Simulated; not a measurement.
# MnO (Manganosite): exchange against the Hubbard U, a fit and a prediction

How does one exchange coupling of MnO (Manganosite) follow the Hubbard U? One row of the series is withheld as a test of the fit.

Main program and level: unnamed code; PBEsol with U = 4 eV on Mn d; plane-wave spin-polarised DFT, collinear, default PAW files, exchange couplings from one run's states.

## (1) The structure

It takes space group Fm-3m (No. 225, cubic). Conventional cell: a = 4.446 Å, b = 4.446 Å, c = 4.446 Å, α = 90.00°, β = 90.00°, γ = 90.00°. Nearest to Mn lie 6 O at 2.22 Å. Nearest to O lie 6 Mn at 2.22 Å. Farther neighbours and most contacts between anions are not listed.

## (2) The reference run

Input file input.yaml:

```yaml
crystal:
  lattice:
    - [0.0, 2.223, 2.223]
    - [2.223, 0.0, 2.223]
    - [4.446, 4.446, 0.0]
  atoms:
    - { symbol: Mn, position: [0.0, 0.0, 0.0], spin: 4.2 }
    - { symbol: Mn, position: [0.0, 0.0, 0.5], spin: -4.2 }
    - { symbol: O, position: [0.5, 0.5, 0.25] }
    - { symbol: O, position: [0.5, 0.5, 0.75] }
magnetization:
  spin_polarized: true
kpoints:
  mp_grid: { grid: [10, 10, 5] }
  band_path:
    path:
      - [0.0, 0.0, 0.0]
      - [0.0, 0.0, -0.5]
      - [0.3125, 0.625, 0.125]
      - [0.3125, 0.6875, 0.5]
      - [0.5, 0.5, 0.5]
      - [0.0, 0.0, 0.0]
      - [0.34375, 0.6875, 0.6875]
    npoints: 11
hamiltonian:
  xc: pbesol
  hubbard:
    sites: [{ species: Mn, l: d, u_eff: 4.0, starting_ns: occupation_matrices }]
scf:
  occupations: { method: fermi_dirac, width: 0.05 }
  lower_state_search: "off"
output:
  write_bands: true
  eigenstates:
    nscf_kmesh: { grid: [10, 10, 5] }
    top_band: c31
    exchange_couplings: { magnetic: [{ species: Mn }] }
checkpoint:
  read: ground.run
```

On the command line:

```
$ dft run input.yaml --threads 4 --pin off --max-ram 8192MiB --backend cpu --events-out ev --progress --plain --runs-dir out
```

Numbers of over 12 decimals in the logs are rounded to 6 here.

What it wrote:

```text
[...]
k-point 1 ↑: bands = [... 17 lower, 9.7219, 9.7219, 11.3279, 11.3279, 14.0259, 16.1586, 16.4376, 16.4376, ... 6 higher]
  k-point 2 ↑: bands = [... 17 lower, 9.3875, 9.3875, 11.6423, 11.6423, 15.2291, 15.8809, 16.4046, 16.4046, ... 6 higher]
  k-point 57 ↓: bands = [... 17 lower, 9.4220, 9.7801, 10.8354, 11.2809, 16.4872, 16.6220, 16.8816, 17.2369, ... 6 higher]
Occupation matrices written to <dir>
[key lines of the parts left out:]
SCF converged after 12 iterations
Magnetization: -0.0000 μB (21.0000 up, 21.0000 down)
Free energy (F): -8857.408914 eV
Fermi energy:    12.550768 eV
```

Wall time 1.8 min (4 threads of Arm Neoverse V2, shared host); peak memory 1.1 GiB; 7 min of CPU time.

The state is antiferromagnetic, the couplings are taken by the formula for constrained moments, and E = −Σ J_ij e_i·e_j over ordered pairs of unit vectors. The series follows the Mn–Mn pairs at 3.14 Å that are the strongest in this run (other pairs at that distance have -3.05 to -3.05 meV and are not followed). The other runs read the same saved state with another U_eff and converge it again.

## (3) The series

| U (eV) | J (meV) | mean-field temperature (K) | largest moment (μB) | cheapest rotation on the mesh | gap |
| --- | --- | --- | --- | --- | --- |
| 0 | -6.63 | 294 | 4.04 | negative | open |
| 2.4 | ? | ? | ? | ? | ? |
| 4 | -3.39 | 115 | 4.23 | not negative | open |
| 5.6 | -2.811 | 74.2 | 4.26 | not negative | open |

The cheapest rotation is the lowest energy of a small turn of the moments; a negative one marks a state that is not the lowest by its couplings. Wanted: J at U = 2.4 eV.

## (4) The fit

As a first guess: antiferromagnetic exchange by virtual hops, direct or through an anion, goes as t²/(U + Δ) in its simplest form, with a hopping t and an offset Δ that U does not change. Then 1/|J| is a straight line in U: 1/|J| = a + b U.

| x = U | y = 1/\|J\| | x − x̄ | y − ȳ | fit |
| --- | --- | --- | --- | --- |
| 0 | 0.1508 | -3.20 | -0.116 | 0.1504 |
| 4 | 0.2950 | 0.800 | 0.0278 | 0.2964 |
| 5.6 | 0.3557 | 2.4 | 0.0886 | 0.3548 |

With x̄ = 3.200 and ȳ = 0.2672, least squares gives b = Σ(x − x̄)(y − ȳ)/Σ(x − x̄)² = 0.03649 and a = ȳ − b x̄ = 0.1504. At x = 2.4 the line gives y = 0.2380, so J = -4.20 meV.

## (5) Outcome

| Quantity | Value |
| --- | --- |
| J predicted by the fit | -4.20 meV |
| J of the withheld run | -4.26 meV |
| mean-field temperature of the withheld run | 170 K |
| largest moment of the withheld run | 4.17 μB |
| its cheapest rotation and gap | not negative, open |

The fit predicts -4.20 meV, and the withheld run gave -4.26 meV: a miss of 1.5 %. The line holds the rows used within 1 % of J. No offset Δ is read from this fit. In 1 of the 4 runs the program gave no Tyablikov temperature (state not lowest). At 0 another pair is stronger than the one followed. Where the cheapest rotation is negative the state is not the lowest by its own couplings, or nearly so, and the mean-field temperature can be that of another order; the fit is made on J alone.

What this leaves open: Leaving out the upper third of the empty bands moves the rigid couplings by up to 8.0 % in these runs, a measure of how firm the rows are. Temperatures are mean-field values for classical spins, which lie above the model's own transition. Against total energies, these couplings put the other orders at 16 meV («antiferro q=(0,1/2,1/2) +−», self-consistent 21) and 69 meV («ferro +», self-consistent 70) a magnetic atom above «antiferro q=(0,0,1/2) +−» (free energies at a smearing of 0.05 eV; pairs out to 9.4 Å, the last 1 Å of which moves the sums by up to 0.090 meV; q in fractions of the reciprocal vectors of the smallest cell). The cell is a database entry; whether it is the phase that this substance takes at low temperature was not checked, so the results belong to this structure alone. The program's own search for lower states was off in the run that this rests on.

[Logs and program files are shortened in this print: banners, set-up blocks, solver, clock and traceback lines can be left out without a mark of their own.]

[Logs are printed without paths, hosts, clocks, repeated set-up lines and the standing remarks that a program may print on its own settings, such as how far it seeks lower states.]

[Hosts, paths, dates, database ids (printed as entryN), source tags and the programs' standing remarks are cut or masked in the printed files.]

[Where a cell is said to come from a database of computed structures, the database is the Materials Project.]
